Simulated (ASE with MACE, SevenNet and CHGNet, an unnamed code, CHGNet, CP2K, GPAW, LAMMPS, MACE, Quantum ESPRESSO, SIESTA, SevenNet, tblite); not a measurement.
# Running free surface of ionic liquid triethylsulfonium Cl- with Li salt at 450 K (71 atoms) with machine-learned potentials

How do the settings of machine-learned potentials change the result for free surface of ionic liquid triethylsulfonium Cl- with Li salt at 450 K (71 atoms)? A plane-wave run serves as the yardstick.

Method: the method is named at each step, in ASE with MACE, SevenNet and CHGNet.

### Step 1. The structure

The cell holds 71 atoms: 18 C, 3 S, 45 H, 4 Cl and 1 Li. Cell: a = 8.913 Å, b = 8.913 Å, c = 21.571 Å, α = 90.0°, β = 90.0°, γ = 90.0°. 3 triethylsulfonium, 4 Cl-, 1 Li+ placed at random, at 1.11 g/cm³, as a film with 12 Å of vacuum; overlaps pushed apart, then 10 ps at 490 K with Joung-Cheatham ions (J. Phys. Chem. B 112, 9020 (2008)); MMFF94 bonds, angles, torsions, charges and radii (Halgren, J. Comput. Chem. 17, 490 (1996)) in harmonic and 12-6 forms; charges of ions scaled by 0.8. Snapshot after 30 ps at 450 K and fixed volume. Vacuum lies along c.

The yardstick, on the same geometry:

- method: Kohn-Sham DFT, PBE, PAW, plane waves (unnamed code); cutoff 420 eV, Γ point, fermi-dirac smearing of 0.05 eV; PAW set soft_2
- r.m.s. force component: 1.025 eV/Å
- longest force: 4.289 eV/Å
- gap (highest filled to lowest empty level): 0.8237 eV
- SCF cycles: 8
- time: 4.2 s on 8 threads of Arm Neoverse V2, shared host
- CPU time: 29 s

### Step 2. MACE MPA-0 medium potential

Method: machine-learned interatomic potential MACE MPA-0 medium, trained on PBE(+U) plane-wave data.

run.py

```python
import numpy as np
from ase.io import read
import mlip  # loads the published weights by name

atoms = read("structure.xyz")
atoms.calc = mlip.calc("mace-mpa-0-medium")
energy = atoms.get_potential_energy()
forces = atoms.get_forces()
print(f"energy {energy:.6f} eV")
print("forces (eV/A)")
for i, (a, f) in enumerate(zip(atoms, forces)):
    print(f"{i:4d} {a.symbol:2s} {f[0]:10.5f} {f[1]:10.5f} {f[2]:10.5f}")
```

structure.xyz

```xyz
71
Lattice="8.91343 0.00000 0.00000 0.00000 8.91343 0.00000 0.00000 0.00000 21.57117" Properties=species:S:1:pos:R:3 pbc="T T T"
C 8.74434 6.80184 1.87669
C 0.53882 7.44049 3.07907
S 1.66628 6.20250 3.81292
C 3.02834 6.08966 2.63729
C 3.80015 7.30384 2.16273
C 2.49995 7.29832 4.93635
C 2.26027 6.95916 6.34732
H 0.37499 6.51420 0.96811
H 8.06318 7.47204 1.41615
H 8.11247 6.06488 2.28050
H 1.19378 8.26631 2.73177
H 8.77064 7.93866 3.69493
H 3.68267 5.35118 2.97596
H 2.60914 5.67580 1.71383
H 3.81317 7.44485 1.09668
H 3.44665 8.30063 2.59242
H 4.86379 7.07602 2.39418
H 2.22301 8.33103 4.76507
H 3.50039 7.23182 4.81620
H 2.68303 7.72429 6.98733
H 1.20233 6.75371 6.54556
H 2.77921 6.13101 6.61803
C 0.98066 2.59167 4.74005
C 8.57802 2.58195 5.38179
S 8.48755 1.76851 6.98518
C 6.83821 2.24012 7.43213
C 5.92155 1.28041 6.61070
C 0.47981 3.11061 7.78482
C 0.42223 2.73696 9.23872
H 1.39798 1.52304 4.67339
H 1.77921 2.99607 5.40487
H 1.02094 3.01532 3.70808
H 7.78766 2.13414 4.73315
H 8.46535 3.63347 5.47606
H 6.71573 2.00258 8.47014
H 6.58328 3.28727 7.31910
H 5.75540 1.75808 5.66114
H 6.26222 0.32276 6.43295
H 4.92841 1.25350 6.98453
H 0.04207 4.04991 7.46298
H 1.52518 3.06257 7.55120
H 8.34582 2.39067 9.50555
H 1.19725 2.01845 9.40201
H 0.79374 3.40796 10.00083
C 6.76164 5.73446 19.81981
C 7.38406 4.40716 20.13712
S 8.76894 4.16988 18.83206
C 0.39353 2.48872 19.37911
C 8.45492 1.45743 18.51669
C 1.07639 4.98947 19.80298
C 2.36598 5.04607 19.11939
H 6.26489 6.11426 20.74478
H 5.91237 5.55512 19.09351
H 7.49263 6.40359 19.29498
H 7.89257 4.57455 21.05346
H 6.59451 3.57491 20.20140
[... 11 atom lines left out ...]
Cl 6.82813 6.53417 8.68585
Cl 5.99321 4.05320 2.77621
Cl 2.54184 2.37177 0.90966
Li 5.02192 2.17488 1.58850
```

Command:

```bash
$ OMP_NUM_THREADS=1 python run.py > output.txt
```

What it wrote:

```text
energy -350.216810 eV
forces (eV/A)
   0 C     0.68056    0.75548    0.27465
   1 C     1.78010   -0.18817   -3.71293
   2 S    -0.16951    0.63531   -0.05311
   3 C    -1.18817    0.91698   -2.43727
   4 C     0.16965    1.20731    1.71879
   5 C    -1.77060    0.84715    1.21546
   6 C    -2.13574    1.39186    0.25188
   7 H     0.71779   -0.38052    0.66880
   8 H    -0.98250    1.41306   -0.17285
   9 H    -0.87628   -1.76019    0.20002
  10 H     0.05384   -0.19867    0.00374
  11 H    -1.19127    0.00853    1.82955
  12 H     1.14357   -1.43972    1.14299
  13 H    -0.51749   -0.50734    0.04001
  14 H    -0.38586   -0.04642   -0.74654
  15 H     0.68427   -1.09881   -0.41874
  16 H    -0.38486    0.57692    0.25356
  17 H    -0.32078    0.36618   -0.55950
  18 H     3.48104   -0.30546   -1.16958
  19 H    -0.27495    0.52935    0.32200
  20 H    -0.08833    0.37384    0.46537
  21 H     1.65808   -2.94919    0.79518
  22 C     2.99429   -2.78751   -0.13128
  23 C    -1.04306   -0.59279   -1.54605
[...]
63 H    -0.40418   -0.42490   -0.56783
  64 H    -0.63419   -1.02923    0.28931
  65 H     0.21906    0.48268    0.06407
  66 Cl    0.10595    0.25632    0.10575
  67 Cl    0.10066    0.01633   -0.41282
  68 Cl   -0.07742   -0.29535    0.00613
  69 Cl    0.18499    0.07737    0.20988
  70 Li   -0.20856    0.12448   -0.24388
```

Banners, paths, timers and routine set-up lines are dropped from the logs unmarked, and long logs keep their key lines alone; longer cuts are marked.

Against the reference:

```
r.m.s. force component                  : 1.012 eV/Å
r.m.s. difference of force components   : 123.6 meV/Å
longest difference of force vectors     : 602.5 meV/Å
force difference over r.m.s. force      : 12.06 %
slope of forces against the reference's : 0.9805
correlation of force components         : 0.9927
```

Length of the force difference by element (eV/Å):

```tsv
element	atoms	mean	most
C	18	0.31	0.49
Cl	4	0.13	0.19
H	45	0.098	0.21
Li	1	0.089	0.089
S	3	0.48	0.60
```

Local excerpt of 14 atoms (numbers count through the whole input) about Li71, the only Li atom; x, y, z are measured from there.

```tsv
atom	x	y	z	distance (Å)	bonds	Fx	Fy	Fz (eV/Å)
Li71	0.00	0.00	0.00	0.00	3	-0.21	0.12	-0.24
Cl67	0.87	-1.83	-1.25	2.38	1	0.11	0.26	0.11
Cl69	0.97	1.88	1.19	2.43	1	-0.08	-0.30	0.01
Cl70	-2.48	0.20	-0.68	2.58	1	0.18	0.08	0.21
H16	-1.58	-2.79	1.00	3.36	1	0.68	-1.10	-0.42
H56	1.57	1.40	-2.96	3.63	1	1.47	0.67	-0.29
H13	-1.34	3.18	1.39	3.72	1	1.14	-1.44	1.14
H15	-1.21	-3.64	-0.49	3.87	1	-0.39	-0.05	-0.75
C5	-1.22	-3.78	0.57	4.02	4	0.17	1.21	1.72
H17	-0.16	-4.01	0.81	4.10	1	-0.38	0.58	0.25
H37	0.73	-0.42	4.07	4.16	1	0.11	0.28	-1.06
H33	2.77	-0.04	3.14	4.19	1	0.27	0.32	0.40
H14	-2.41	3.50	0.13	4.25	1	-0.52	-0.51	0.04
H55	2.87	2.40	-2.11	4.29	1	0.79	-0.78	1.15
```

Atoms are counted from 1 here, from 0 in the log.

Forces lie 12 % from the reference's.

### Step 3. SevenNet l3i5 potential

Method: machine-learned interatomic potential SevenNet l3i5, trained on PBE(+U) plane-wave data.

Edit run.py of step 2 so:

```diff
@@ -5,3 +5,3 @@
 atoms = read("structure.xyz")
-atoms.calc = mlip.calc("mace-mpa-0-medium")
+atoms.calc = mlip.calc("7net-l3i5")
 energy = atoms.get_potential_energy()
```

structure.xyz is that of step 2.

What it wrote:

```text
energy -350.183472 eV
forces (eV/A)
   0 C     0.39619    0.53091    0.17997
   1 C     1.81603    0.04074   -3.30955
   2 S     0.31064    0.74519   -0.30479
   3 C    -1.44391    0.81477   -2.20696
   4 C     0.49440    1.36691    1.60888
   5 C    -2.12778    0.78887    0.76528
   6 C    -2.17433    1.20913    0.52769
   7 H     0.75011   -0.44727    0.64468
   8 H    -0.90403    1.46274   -0.03495
   9 H    -0.87809   -1.76726    0.08271
  10 H     0.08587   -0.23218    0.02720
  11 H    -1.27231    0.12624    1.71609
  12 H     1.23323   -1.68915    1.06637
  13 H    -0.59159   -0.65030    0.20549
  14 H    -0.45784   -0.05530   -0.73170
  15 H     0.72602   -0.99043   -0.39330
  16 H    -0.38563    0.62629    0.24879
  17 H    -0.31041    0.41349   -0.51074
  18 H     3.42429   -0.34986   -1.19910
  19 H    -0.15998    0.60537    0.30821
  20 H    -0.16328    0.37935    0.47870
  21 H     1.72796   -2.99388    0.85869
  22 C     3.29199   -2.85911   -0.29084
  23 C    -1.23467   -0.41224   -1.33879
[...]
63 H    -0.54471   -0.52530   -0.46671
  64 H    -0.66853   -0.98490    0.24444
  65 H     0.19017    0.52179    0.18635
  66 Cl    0.29452    0.11508    0.02026
  67 Cl    0.06046   -0.10284   -0.41277
  68 Cl   -0.04759   -0.22493   -0.00990
  69 Cl    0.11228    0.22143    0.14790
  70 Li   -0.22464    0.15720   -0.23620
```

Compared with the plane-wave run:

| Quantity | Value |
| --- | --- |
| r.m.s. force component | 0.9942 eV/Å |
| r.m.s. difference of force components | 121 meV/Å |
| longest difference of force vectors | 825.9 meV/Å |
| force difference over r.m.s. force | 11.81 % |
| slope of forces against the reference's | 0.9634 |
| correlation of force components | 0.9933 |

Against the first run (12 %), the force difference from the reference is 12 %.

### Step 4. CHGNet r2SCAN potential

Method: machine-learned interatomic potential CHGNet r2SCAN, trained on r2SCAN plane-wave data.

Edit run.py of step 3 so:

```diff
@@ -5,3 +5,3 @@
 atoms = read("structure.xyz")
-atoms.calc = mlip.calc("7net-l3i5")
+atoms.calc = mlip.calc("chgnet-r2scan")
 energy = atoms.get_potential_energy()
```

structure.xyz is that of step 3.

What it wrote:

```text
CHGNet vr2scan initialized with 412,525 parameters
CHGNet will run on cpu
energy -399.960693 eV
forces (eV/A)
   0 C     0.66694    0.58250   -0.08014
   1 C     1.64948   -0.03126   -2.85990
   2 S    -0.12607    0.33006   -0.03070
   3 C    -1.02275    0.77544   -1.64339
   4 C     0.32074    1.25229    1.28739
   5 C    -2.54330    0.39611    0.34875
   6 C    -1.84154    1.43266    0.43644
   7 H     0.55779   -0.29750    0.63821
   8 H    -0.86194    1.15636   -0.11355
   9 H    -0.75488   -1.39105    0.25329
  10 H    -0.20934   -0.37320    0.01846
  11 H    -1.04182    0.23415    1.65252
  12 H     0.96650   -1.32655    0.80704
  13 H    -0.25819   -0.24755    0.28761
  14 H    -0.16102   -0.01991   -0.46088
  15 H     0.58674   -1.22935   -0.40670
  16 H    -0.49358    0.48635   -0.04157
  17 H    -0.21677    0.34024   -0.34265
  18 H     3.52767   -0.19600   -0.99764
  19 H    -0.15531    0.37483    0.21635
  20 H    -0.03704    0.22472    0.20258
  21 H     1.43083   -2.52590    0.70928
  22 C     3.01615   -2.21315   -0.48244
  23 C    -1.19284   -0.86939   -1.07228
[...]
63 H    -0.64246   -0.39971   -0.61705
  64 H    -0.52631   -0.97193    0.42941
  65 H     0.01159    0.67020    0.23360
  66 Cl    0.02596    0.02512    0.22136
  67 Cl    0.19667   -0.09029   -0.41935
  68 Cl   -0.01781   -0.18221   -0.09376
  69 Cl    0.12860    0.17759    0.02552
  70 Li   -0.11249    0.03593   -0.16703
```

Numbers from this run, and their distance from the reference:

```yaml
r_m_s_force_component: 0.8677 eV/Å
r_m_s_difference_of_force_components: 293.5 meV/Å
longest_difference_of_force_vectors: 1876 meV/Å
force_difference_over_r_m_s_force: 28.63 %
slope_of_forces_against_the_reference_s: 0.8173
correlation_of_force_components: 0.9655
```

Against the first run (12 %), the force difference from the reference is 29 %; this potential was trained at another functional than the reference's, which explains only part of so large a difference.

### Step 5. All runs compared

Differences are against the plane-wave reference, forces as r.m.s. over components; share is that over the reference's r.m.s. force, slope the least-squares factor from reference forces to these. Total energies of different programs have different zeros and aren't compared.

```tsv
run	Δ force, r.m.s. (meV/Å)	share (%)	slope	cores	CPU time	memory (GiB)
reference	-	-	-	8	29 s	1.4
MACE MPA-0 medium potential	124	12.1	0.981	1	-	-
SevenNet l3i5 potential	121	11.8	0.963	1	-	-
CHGNet r2SCAN potential	293	28.6	0.817	1	-	-
```

CPU time is summed over cores on a shared host, where runs went side by side, so it is rough. Memory under MPI is the largest rank's times the ranks.

### Step 6. Summary of results

```
nearest in forces : a tie at 12 % of 2 runs: MACE MPA-0 medium potential; SevenNet l3i5 potential
```

In words: Machine-learned potentials differ by 12 % (SevenNet l3i5 potential) to 29 % (CHGNet r2SCAN potential); they were trained on other programs' data, some at another functional. Machine-learned potentials mimic data converged in k, so the reference's own k-point error enters their differences. The network of contacts between molecules at the start is that of the classical potential that made the cell, and needn't be the one that DFT or experiment would give. The reference's PBE has no dispersion term, which matters for the binding between molecules or layers. The electronic-structure runs sample only Γ, in a cell whose shortest periodic width is 9 Å.

[Also dropped from logs without a mark: logging warnings of Python, and SIESTA's first energy breakdown and zero terms.]

[Logs are printed without paths, hosts, clocks, repeated set-up lines and the standing remarks that a program may print on its own settings, such as how far it seeks lower states.]

[Hosts, paths, dates, database ids (printed as entryN), source tags and the programs' standing remarks are cut or masked in the printed files.]

[The MMFF94 radii named for the starting cell were scaled by 0.96; in molecules described by MMFF94, hydrogen bound to N, O or S took a small fixed 12-6 site in their place.]

[This study's Quantum ESPRESSO runs used version 7.5.]
